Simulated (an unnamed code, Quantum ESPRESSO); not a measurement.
# Angle-resolved view of bilayer H-MoS2, part 4 of 5

Aim: the bands that angle-resolved photoemission would see on bilayer H-MoS2, and the vacuum level.

What experiments report for this system:
- Band energy, splitting of the two upper valence bands at Gamma (interlayer coupling of S pz): 720 meV (static ARPES, 80 eV photons; epitaxial bilayer on Ag(111); 70 K; Bilayer supported on metallic Ag(111), not freestanding). “Momentum-resolved linear dichroism in bilayer MoS2”, 2019, arxiv:1910.01848.
- Band energy, lower valence subband at Gamma, binding energy against Fermi level (approximate): 1.9 eV (ARPES; MBE-grown, nominal 1.4 ML, bilayer growth on graphene/Ir(111); 20 K; Mixed-thickness sample (1.4 ML total coverage); relative to the substrate-dependent Fermi level). “Narrow photoluminescence peak of epitaxial MoS2 on graphene/Ir(111)”, 2018, arxiv:1809.01886.
- Band energy, shift of valence band maximum towards Fermi level from monolayer to bilayer: 0.15 eV (spatially resolved valence-band photoemission (XPEEM); APCVD-grown islands on graphite; 20 K; Difference between two island locations on HOPG, from angle-integrated spectra relative to Fermi level; measurement temperature not shown in the passage). “Inter-Layer Coupling Induced Valence Band Edge Shift in Mono- to Few-Layer MoS2”, 2017, pmc:5233980.

The unnamed code and Quantum ESPRESSO 7.5; DFT, PBE, plane-wave PAW, default files, scalar-relativistic (the session's first sound run).

So far. Step 4 (Bands by layer): The largest force component on a free atom is 0.135 eV/Å. The relaxation held a dispersion term that this run leaves out, so the two needn't agree; the term doesn't enter the levels.

## 7. Projected DOS and spectra

Level of this step: DFT, PBE, plane waves, ultrasoft GBRV pseudopotentials, scalar-relativistic (Quantum ESPRESSO).

projwfc.x splits the states by atom and shell, which the spectra need, since each shell has its own cross section.

The input, projwfc.in:

```
&projwfc
  prefix = 'pes'
  outdir = './tmp'
  filpdos = 'pes'
  ngauss = 0
  degauss = 0.00882
  DeltaE = 0.05
  Emin = -26.59
  Emax = 15.41
/
```

Run with:

```bash
$ OMP_NUM_THREADS=1 mpirun -n 8 projwfc.x -in projwfc.in > projwfc.out
```

Log:

```text
[banner, memory and clock lines left out]
Program PROJWFC v.7.5 starts

          URL

     ./tmp/pes.save/

     IMPORTANT: XC functional enforced from input :
     Exchange-correlation= PBE
                           (   1   4   3   4   0   0   0)
     Any further DFT definition will be discarded
     Please, verify this is what you really want

     negative rho (up, down):  2.746E-03 0.000E+00

     Gaussian broadening (read from input): ngauss,degauss=   0    0.008820

     Calling projwave ....
     one sub-group per band group will be used

     linear algebra parallelized on   4 procs

  Problem Sizes
  natomwfc =           42
  nx       =           21
  nbnd     =           34
  nkstot   =           19
  npwx     =          804
  nkb      =          108

     Atomic states used for projection
     (read from pseudopotential files):

     state #   1: atom   1 (S  ), wfc  1 (l=0 m= 1)
     state #   2: atom   1 (S  ), wfc  2 (l=1 m= 1)
     state #   3: atom   1 (S  ), wfc  2 (l=1 m= 2)
     state #   4: atom   1 (S  ), wfc  2 (l=1 m= 3)
     state #   5: atom   2 (Mo ), wfc  1 (l=0 m= 1)
     state #   6: atom   2 (Mo ), wfc  2 (l=1 m= 1)
     state #   7: atom   2 (Mo ), wfc  2 (l=1 m= 2)
     state #   8: atom   2 (Mo ), wfc  2 (l=1 m= 3)
     state #   9: atom   2 (Mo ), wfc  3 (l=2 m= 1)
     state #  10: atom   2 (Mo ), wfc  3 (l=2 m= 2)
     state #  11: atom   2 (Mo ), wfc  3 (l=2 m= 3)
     state #  12: atom   2 (Mo ), wfc  3 (l=2 m= 4)
     state #  13: atom   2 (Mo ), wfc  3 (l=2 m= 5)
     state #  14: atom   2 (Mo ), wfc  4 (l=0 m= 1)
     state #  15: atom   2 (Mo ), wfc  5 (l=1 m= 1)
     state #  16: atom   2 (Mo ), wfc  5 (l=1 m= 2)
     state #  17: atom   2 (Mo ), wfc  5 (l=1 m= 3)
     state #  18: atom   3 (S  ), wfc  1 (l=0 m= 1)
     state #  19: atom   3 (S  ), wfc  2 (l=1 m= 1)
     state #  20: atom   3 (S  ), wfc  2 (l=1 m= 2)
     state #  21: atom   3 (S  ), wfc  2 (l=1 m= 3)
     state #  22: atom   4 (S  ), wfc  1 (l=0 m= 1)
     state #  23: atom   4 (S  ), wfc  2 (l=1 m= 1)
     state #  24: atom   4 (S  ), wfc  2 (l=1 m= 2)
     state #  25: atom   4 (S  ), wfc  2 (l=1 m= 3)
     state #  26: atom   5 (Mo ), wfc  1 (l=0 m= 1)
     state #  27: atom   5 (Mo ), wfc  2 (l=1 m= 1)
     state #  28: atom   5 (Mo ), wfc  2 (l=1 m= 2)
     state #  29: atom   5 (Mo ), wfc  2 (l=1 m= 3)
     state #  30: atom   5 (Mo ), wfc  3 (l=2 m= 1)
     state #  31: atom   5 (Mo ), wfc  3 (l=2 m= 2)
     state #  32: atom   5 (Mo ), wfc  3 (l=2 m= 3)
     state #  33: atom   5 (Mo ), wfc  3 (l=2 m= 4)
     state #  34: atom   5 (Mo ), wfc  3 (l=2 m= 5)
     state #  35: atom   5 (Mo ), wfc  4 (l=0 m= 1)
     state #  36: atom   5 (Mo ), wfc  5 (l=1 m= 1)
     state #  37: atom   5 (Mo ), wfc  5 (l=1 m= 2)
     state #  38: atom   5 (Mo ), wfc  5 (l=1 m= 3)
     state #  39: atom   6 (S  ), wfc  1 (l=0 m= 1)
     state #  40: atom   6 (S  ), wfc  2 (l=1 m= 1)
     state #  41: atom   6 (S  ), wfc  2 (l=1 m= 2)
     state #  42: atom   6 (S  ), wfc  2 (l=1 m= 3)

 k =   0.0000000000  0.0000000000  0.0000000000
==== e(   1) =   -58.52370 eV ====
     psi = 0.962*[#  26]+0.014*[#  35]+0.010*[#  23]+0.010*[#  40]+0.002*[#  22]
          +0.002*[#  30]+0.001*[#  39]
    |psi|^2 = 1.000
==== e(   2) =   -58.45156 eV ====
     psi = 0.962*[#   5]+0.014*[#  14]+0.010*[#  19]+0.010*[#   2]+0.002*[#   9]
          +0.001*[#   1]+0.002*[#  18]
    |psi|^2 = 1.000
==== e(   3) =   -32.67290 eV ====
     psi = 0.974*[#  27]+0.010*[#  36]+0.004*[#  22]+0.004*[#  39]+0.004*[#  23]
          +0.004*[#  40]
    |psi|^2 = 1.000
==== e(   4) =   -32.60092 eV ====
     psi = 0.974*[#   6]+0.010*[#  15]+0.004*[#   1]+0.004*[#  18]+0.004*[#   2]
          +0.004*[#  19]
    |psi|^2 = 1.000
==== e(   5) =   -32.44079 eV ====
     psi = 0.486*[#  28]+0.486*[#  29]+0.013*[#  37]+0.013*[#  38]
    |psi|^2 = 1.000
==== e(   6) =   -32.44079 eV ====
     psi = 0.486*[#  28]+0.486*[#  29]+0.013*[#  37]+0.013*[#  38]
    |psi|^2 = 1.000
==== e(   7) =   -32.36882 eV ====
     psi = 0.486*[#   7]+0.486*[#   8]+0.013*[#  16]+0.013*[#  17]
    |psi|^2 = 1.000
==== e(   8) =   -32.36882 eV ====
     psi = 0.486*[#   7]+0.486*[#   8]+0.013*[#  16]+0.013*[#  17]
    |psi|^2 = 1.000
==== e(   9) =   -11.92196 eV ====
     psi = 0.266*[#  35]+0.214*[#  22]+0.158*[#  39]+0.135*[#  14]+0.116*[#  18]
          +0.071*[#   1]+0.011*[#  26]+0.008*[#  15]+0.005*[#   5]+0.005*[#  36]
          +0.004*[#  40]+0.002*[#   2]+0.001*[#  23]+0.001*[#  30]
    |psi|^2 = 0.999
==== e(  10) =   -11.71407 eV ====
     psi = 0.259*[#  14]+0.195*[#   1]+0.177*[#  18]+0.129*[#  35]+0.112*[#  39]
          +0.078*[#  22]+0.012*[#   5]+0.008*[#  19]+0.006*[#  23]+0.006*[#  26]
          +0.006*[#  36]+0.004*[#   2]+0.003*[#  40]+0.002*[#  15]
    |psi|^2 = 0.999
==== e(  11) =   -10.63595 eV ====
     psi = 0.260*[#  36]+0.203*[#  39]+0.166*[#  15]+0.140*[#   1]+0.133*[#  22]
          +0.069*[#  18]+0.011*[#  27]+0.007*[#   6]+0.004*[#  14]+0.002*[#  35]

    |psi|^2 = 0.999
==== e(  12) =   -10.33752 eV ====
     psi = 0.239*[#  15]+0.201*[#  18]+0.160*[#   1]+0.144*[#  36]+0.139*[#  22]
          +0.092*[#  39]+0.012*[#   6]+0.007*[#  27]+0.002*[#  35]+0.001*[#  14]

    |psi|^2 = 0.999
==== e(  13) =    -3.67481 eV ====
     psi = 0.215*[#  23]+0.187*[#  19]+0.144*[#  30]+0.121*[#  40]+0.113*[#   9]
          +0.094*[#   2]+0.023*[#  39]+0.021*[#  35]+0.020*[#   1]+0.017*[#  14]
          +0.011*[#  26]+0.009*[#  22]+0.009*[#   5]+0.006*[#  18]
    |psi|^2 = 0.989
==== e(  14) =    -3.02803 eV ====
     psi = 0.186*[#   9]+0.175*[#   2]+0.156*[#  30]+0.150*[#  40]+0.102*[#  19]
          +0.072*[#  23]+0.029*[#  18]+0.026*[#  22]+0.021*[#  14]+0.018*[#   1]
          +0.017*[#  35]+0.014*[#  39]+0.010*[#   5]+0.008*[#  26]+0.001*[#  36]

    |psi|^2 = 0.985
==== e(  15) =    -0.26304 eV ====
     psi = 0.329*[#  33]+0.329*[#  34]+0.082*[#  24]+0.082*[#  25]+0.078*[#  41]
          +0.078*[#  42]+0.002*[#  12]+0.002*[#  13]+0.001*[#  37]+0.001*[#  38]

    |psi|^2 = 0.989
==== e(  16) =    -0.26304 eV ====
     psi = 0.329*[#  33]+0.329*[#  34]+0.082*[#  24]+0.082*[#  25]+0.078*[#  41]
          +0.078*[#  42]+0.002*[#  12]+0.002*[#  13]+0.001*[#  37]+0.001*[#  38]

    |psi|^2 = 0.989
[...]
psi = 0.329*[#  12]+0.329*[#  13]+0.083*[#  20]+0.083*[#  21]+0.077*[#   3]
          +0.077*[#   4]+0.003*[#  33]+0.003*[#  34]+0.001*[#  16]+0.001*[#  17]

[...]
psi = 0.329*[#  12]+0.329*[#  13]+0.083*[#  20]+0.083*[#  21]+0.077*[#   3]
          +0.077*[#   4]+0.003*[#  33]+0.003*[#  34]+0.001*[#  16]+0.001*[#  17]

[...]
+0.004*[#  40]
[...]
+0.004*[#  19]
[...]
psi = 0.486*[#  28]+0.486*[#  29]+0.012*[#  37]+0.012*[#  38]
[...]
psi = 0.486*[#   7]+0.486*[#   8]+0.012*[#  16]+0.012*[#  17]
[...]
+0.001*[#   2]+0.001*[#  30]+0.001*[#  23]
[...]
+0.004*[#   2]+0.002*[#  40]+0.002*[#  15]+0.001*[#   9]
[...]
+0.002*[#  32]+0.002*[#  35]+0.001*[#  10]+0.001*[#  11]
[...]
+0.002*[#  31]+0.002*[#  32]+0.002*[#  35]
[...]
+0.002*[#  34]+0.001*[#  12]+0.001*[#  13]
[...]
+0.002*[#  23]
[...]
+0.002*[#  16]+0.002*[#  17]+0.002*[#  40]
[...]
+0.002*[#   6]
[...]
+0.001*[#  20]+0.001*[#  21]
[...]
+0.001*[#  41]+0.001*[#  42]
[...]
+0.004*[#  20]+0.004*[#  21]
[...]
+0.004*[#  41]+0.004*[#  42]
[...]
+0.002*[#  22]
[...]
+0.001*[#  38]
[...]
+0.001*[#   1]
[...]
+0.001*[#  22]+0.001*[#  35]
[...]
+0.002*[#  17]+0.001*[#  22]+0.001*[#  35]
[...]
+0.002*[#  38]+0.002*[#  10]+0.002*[#  11]
[...]
+0.006*[#  17]+0.003*[#  41]+0.003*[#  42]
[...]
+0.001*[#  38]
[...]
k =   0.0000000000  0.1924500897  0.0000000000
[...]
psi = 0.487*[#  28]+0.487*[#  29]+0.011*[#  37]+0.011*[#  38]
[...]
psi = 0.487*[#   7]+0.487*[#   8]+0.011*[#  16]+0.011*[#  17]
[...]
+0.001*[#  29]
[...]
+0.001*[#  42]
[...]
+0.001*[#  17]+0.001*[#  41]+0.001*[#  42]
[...]
+0.007*[#  32]+0.005*[#  27]+0.001*[#  23]
[...]
+0.001*[#  17]+0.001*[#  28]+0.001*[#  29]+0.001*[#  36]
[...]
+0.001*[#  38]+0.001*[#  15]+0.001*[#   7]+0.001*[#   8]
[...]
+0.001*[#  10]+0.001*[#  11]+0.001*[#  15]+0.001*[#  18]
[...]
+0.002*[#   2]+0.002*[#  35]+0.001*[#  39]+0.001*[#  30]
[...]
+0.001*[#  16]+0.001*[#  17]
[...]
+0.002*[#  18]+0.002*[#  22]+0.002*[#   1]+0.002*[#  39]
[...]
+0.002*[#  11]+0.001*[#   3]+0.001*[#   4]
[...]
+0.004*[#  11]
[...]
+0.010*[#  10]+0.010*[#  11]+0.001*[#  33]+0.001*[#  34]
[...]
+0.004*[#  41]+0.004*[#  42]+0.002*[#  12]+0.002*[#  13]
[...]
+0.001*[#  38]+0.001*[#  31]+0.001*[#  32]
[...]
+0.001*[#  10]+0.001*[#  11]+0.001*[#  37]+0.001*[#  38]
[...]
+0.002*[#  17]+0.002*[#  10]+0.002*[#  11]
[...]
+0.022*[#  41]+0.022*[#  42]
[...]
k =   0.0000000000  0.2886751346  0.0000000000
[...]
k =   0.0000000000  0.3849001795  0.0000000000
[...]
k =   0.0000000000  0.4811252243  0.0000000000
[...]
k =   0.0000000000 -0.5773502692  0.0000000000
[...]
k =   0.0833333333  0.1443375673  0.0000000000
[...]
+0.003*[#  19]
[...]
psi = 0.487*[#  28]+0.487*[#  29]+0.011*[#  37]+0.011*[#  38]
[...]
psi = 0.487*[#   7]+0.487*[#   8]+0.011*[#  16]+0.011*[#  17]
[...]
+0.001*[#  17]
[...]
+0.002*[#  39]
[...]
+0.002*[#  25]
[...]
+0.001*[#  38]
[...]
[... cut ...]
#  32]+0.003*[#  37]
[...]
k =   0.1666666667  0.2886751346  0.0000000000
[...]
+0.003*[#  41]+0.003*[#  42]+0.002*[#  23]+0.002*[#  40]
[...]
+0.003*[#  20]+0.003*[#  21]+0.002*[#   2]+0.002*[#  19]
[...]
+0.001*[#  23]
[...]
+0.002*[#  41]+0.002*[#  42]
[...]
+0.002*[#   4]+0.001*[#  35]
[...]
+0.002*[#  32]+0.002*[#  36]+0.001*[#   7]+0.001*[#   8]
[...]
+0.002*[#  24]+0.002*[#  25]
[...]
+0.003*[#  15]
[...]
+0.004*[#  34]+0.001*[#  37]+0.001*[#  38]
[...]
+0.002*[#  26]+0.001*[#  16]+0.001*[#  17]
[...]
+0.001*[#  16]+0.001*[#  17]
[...]
+0.009*[#   9]+0.005*[#  30]+0.002*[#  14]
[...]
+0.002*[#  19]+0.002*[#  28]+0.002*[#  29]
[...]
+0.002*[#   8]
[...]
+0.001*[#  11]+0.001*[#  33]+0.001*[#  34]
[...]
+0.002*[#  39]+0.001*[#  14]
[...]
+0.003*[#  30]+0.003*[#  36]+0.003*[#  15]+0.002*[#  22]
[...]
+0.003*[#   1]+0.002*[#  15]+0.002*[#  14]
[...]
+0.002*[#  14]+0.002*[#  30]
[...]
+0.001*[#  15]+0.001*[#  40]
[...]
+0.006*[#  19]+0.002*[#  10]+0.002*[#  11]+0.001*[#   9]
[...]
+0.001*[#  33]+0.001*[#  34]
[...]
k =   0.1666666667  0.3849001795  0.0000000000
[...]
+0.003*[#  37]+0.003*[#  38]+0.002*[#  22]+0.002*[#  39]
    |psi|^2 = 1.000
==== e(   4) =   -32.66993 eV ====
     psi = 0.486*[#   7]+0.486*[#   8]+0.005*[#   2]+0.005*[#  19]+0.004*[#  14]
          +0.003*[#  16]+0.003*[#  17]+0.002*[#   1]+0.002*[#  18]
    |psi|^2 = 1.000
==== e(   5) =   -32.60466 eV ====
     psi = 0.979*[#  27]+0.003*[#  24]+0.003*[#  25]+0.003*[#  41]+0.003*[#  42]
          +0.002*[#  22]+0.002*[#  39]+0.001*[#  36]
    |psi|^2 = 1.000
==== e(   6) =   -32.55592 eV ====
     psi = 0.488*[#  28]+0.488*[#  29]+0.006*[#  37]+0.006*[#  38]+0.002*[#  24]
[...]
|psi|^2 = 1.000
==== e(   7) =   -32.53266 eV ====
     psi = 0.979*[#   6]+0.003*[#   3]+0.003*[#   4]+0.004*[#  20]+0.004*[#  21]
          +0.002*[#   1]+0.002*[#  18]+0.001*[#  15]
    |psi|^2 = 1.000
==== e(   8) =   -32.48397 eV ====
     psi = 0.488*[#   7]+0.488*[#   8]+0.006*[#  16]+0.006*[#  17]+0.002*[#   3]
[...]
|psi|^2 = 1.000
==== e(   9) =   -10.35795 eV ====
     psi = 0.293*[#  22]+0.145*[#  18]+0.139*[#  39]+0.078*[#  37]+0.078*[#  38]
[...]
|psi|^2 = 0.999
==== e(  10) =   -10.19612 eV ====
     psi = 0.217*[#   1]+0.207*[#  18]+0.153*[#  39]+0.074*[#  16]+0.074*[#  17]
          +0.051*[#  22]+0.043*[#  14]+0.032*[#  37]+0.032*[#  38]+0.019*[#  35]
          +0.015*[#  12]+0.015*[#  13]+0.007*[#  33]+0.007*[#  34]+0.006*[#   5]
          +0.004*[#   7]+0.004*[#   8]+0.004*[#  36]+0.004*[#  19]+0.004*[#   2]
          +0.003*[#  26]+0.003*[#  23]+0.002*[#   3]+0.002*[#   4]+0.002*[#  28]
          +0.002*[#  29]+0.002*[#  40]+0.002*[#  20]+0.002*[#  21]+0.001*[#   9]
          +0.001*[#  41]+0.001*[#  42]+0.001*[#  31]+0.001*[#  32]
    |psi|^2 = 0.999
==== e(  11) =    -9.91419 eV ====
     psi = 0.323*[#  39]+0.196*[#  22]+0.181*[#   1]+0.071*[#  36]+0.046*[#  31]
          +0.046*[#  32]+0.035*[#  18]+0.032*[#  15]+0.017*[#  10]+0.017*[#  11]
          +0.004*[#  16]+0.004*[#  17]+0.003*[#  14]+0.003*[#  27]+0.002*[#  41]
          +0.002*[#  42]+0.002*[#  24]+0.002*[#  25]+0.001*[#   3]+0.001*[#   4]
          +0.001*[#  37]+0.001*[#
```

Numbers from this step:

```yaml
gap_from_the_dos_mesh: 1.133 eV
share_of_occupied_states_in_no_projected_shell: 0.0074 of the occupied states in the window
```

This run's widths, added to any smearing of the DOS itself: Gaussian 0.3 eV, Lorentzian 0.1 eV. Intensity against binding energy, zero at the valence-band maximum; values in % of the maximum within 13 eV:

```csv
binding energy (eV),21.2 eV,60 eV,100 eV,1486.7 eV,5950 eV
-1,0.582,0.554,0.431,0.310,0.114
0,4.52,3.74,2.43,2.32,0.835
1,81.3,62.4,34.5,39.3,12.8
2,53.6,72.7,76.7,30.7,11.3
3,56.6,55.2,46.1,29.7,10.2
4,67.0,72.8,65.9,38.1,15.1
5,31.5,36.7,35.2,18.0,7.09
6,61.6,65.0,60.4,34.0,13.0
7,1.58,1.78,1.71,0.950,0.414
8,0.466,0.571,0.535,0.325,0.167
9,0.256,0.377,0.357,0.243,0.158
10,0.167,0.363,0.351,0.276,0.222
11,0.119,0.574,0.571,0.510,0.473
12,-,3.44,3.40,3.16,3.08
13,-,69.6,73.0,74.1,76.2
14,-,11.6,13.0,12.6,14.1
15,-,1.58,1.80,1.89,2.22
16,-,0.243,0.253,0.235,0.237
```

Spectra as before, but with a recipe of its own (widths, and in some runs the light), which changes peak heights and what is resolved: Gaussian 0.3 eV, Lorentzian 0.1 eV plus 0 times the binding energy, unpolarised light, analyser at 54.7°, emission 30° from the normal, Fermi edge at 20 K; some photon energies differ too.

[end of part 4 of 5]

[Logs are printed without paths, hosts, clocks, repeated set-up lines and the standing remarks that a program may print on its own settings, such as how far it seeks lower states.]

[Hosts, paths, dates, database ids (printed as entryN), source tags and the programs' standing remarks are cut or masked in the printed files.]

[Maps of the electrostatic potential energy from the unnamed code leave out the sawtooth potential of an applied field or a dipole correction, so their vacuum need not be flat; work functions include it.]
